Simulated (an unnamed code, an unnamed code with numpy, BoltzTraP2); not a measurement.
# Rb3Sb: |S| of electrons against n = N_ionised, fitted and tested on a withheld row

System: Rb3Sb, 3 Rb and 1 Sb in the cell, space group Fm-3m. Cell as run: a = 6.185, b = 6.185, c = 6.185 Å, angles 60.0, 60.0, 60.0°, 4 atoms. From the study “Rb3Sb: polar coupling, polarons and model mobilities”.

Method: DFT PBEsol, scalar-relativistic, plane waves, PAW (unnamed code). Settings shared by all rows: cutoff 420 eV. The relaxation-time mobilities include in-scattering, computed again from the inputs after a first pass without it. The continuum model cannot tell whether a carrier traps itself on a few atoms, as holes do in many halides and oxides. Two models stand side by side: the polaron model dresses the carrier and counts polar modes alone, while the relaxation-time model keeps the bare mass and adds acoustic and impurity scattering, so their mobilities need not agree. Hellwarth's formula also reads low where kT is well under the phonon energy, by about 3kT/2ħω. These are closed-form models on parabolic, isotropic bands, good for trends.

Parabolic valleys; elastic rates added, polar scattering with in-scattering (Rode's ladder).

Results; the value marked ? is withheld:

```tsv
n = N_ionised (cm⁻³)	|S| of electrons (μV/K)
1.000e15	833
1.000e16	634
1.000e17	?
1.000e18	246
1.000e19	87
1.000e20	21
```

Choose a law, fit it, and give the withheld |S| of electrons (n = N_ionised = 1.000e17 cm⁻³).

**Law.** For a non-degenerate semiconductor the Seebeck coefficient moves by (k/e) ln 10 = 198 μV/K for each decade of carriers, a straight line in log10 n. Only rows with |S| over 200 μV/K (a picked bound, near the onset of degeneracy) and past any maximum of |S| are used. In symbols, S = c0 + c1 log10 n, with |S| of electrons in μV/K.

**Fit.** Least squares on 3 rows: the means are 16.3333 for log10 n and 571 for the value; the sums about the means are Sxx = 4.66667 and Sxy = -912. So c1 = Sxy/Sxx = -195.43 and c0 = 571 − c1 × 16.3333 = 3763.

```tsv
n = N_ionised (cm⁻³)	log10 n	computed	fit	computed − fit
1.000e15	15	833	831.5	1.5
1.000e16	16	634	636.1	-2.1
1.000e18	18	246	245.3	0.7
```

The slope is -195 μV/K a decade, 99 % of the non-degenerate 198.

**Prediction.** At n = N_ionised = 1.000e17 cm⁻³, log10 n = 17, so the law predicts 440.7 μV/K. The computed value is 438 μV/K, 2.7 below the prediction (0.6 % of it). The row lies between fitted rows, so this is an interpolation.

Measured cost of this study's runs, whether or not they are used above (PBEsol, Rb3Sb, 4 atoms), all on 2 threads of Arm Neoverse V2, shared host:

| program | run | k-mesh | cutoff | dense mesh | runs | wall time |
| --- | --- | --- | --- | --- | --- | --- |
| unnamed code | SCF | 4×4×4 | 420 eV | – | 1 | 0.99 s |
| unnamed code | cell relaxation | 8×8×8 | 420 eV | – | 2 | 11 s each |
| unnamed code | SCF, dense-mesh levels and bands, from a saved state | 8×8×8 | 420 eV | 12×12×12 | 1 | 9.7 s |
| unnamed code | SCF and states at listed k-points, from a saved state | 8×8×8 | 420 eV | – | 1 | 15 s |
| BoltzTraP2 | BoltzTraP2 interpolation and integration | – | – | 12×12×12 | 2 | 3.1 to 3.4 s each |
| unnamed code | SCF and states at listed k-points | 6×6×6 | 420 eV | – | 4 | 2.4 to 4 s each |
| unnamed code | SCF | 6×6×6 | 420 eV | – | 1 | 28 s |
| unnamed code | relaxation of atoms and states at listed k-points | 6×6×6 | 420 eV | – | 2 | 9.4 to 9.7 s each |
| unnamed code | DFPT phonons | 8×8×8 | 420 eV | – | 1 | 2.7 min |
| unnamed code | SCF | 8×8×8 | 1088.5 eV | – | 1 | 15 s |
| unnamed code | SCF, dense-mesh levels and bands, from a saved state | 8×8×8 | 1088.5 eV | 12×12×12 | 1 | 42 s |
| unnamed code | SCF and states at listed k-points, from a saved state | 8×8×8 | 1088.5 eV | – | 1 | 67 s |

[Launcher and loader lines and one remark on files are left out of these logs.]

[Logs are printed without paths, hosts, clocks, repeated set-up lines and the standing remarks that a program may print on its own settings, such as how far it seeks lower states.]

[Hosts, paths, dates, database ids (printed as entryN), source tags and the programs' standing remarks are cut or masked in the printed files.]
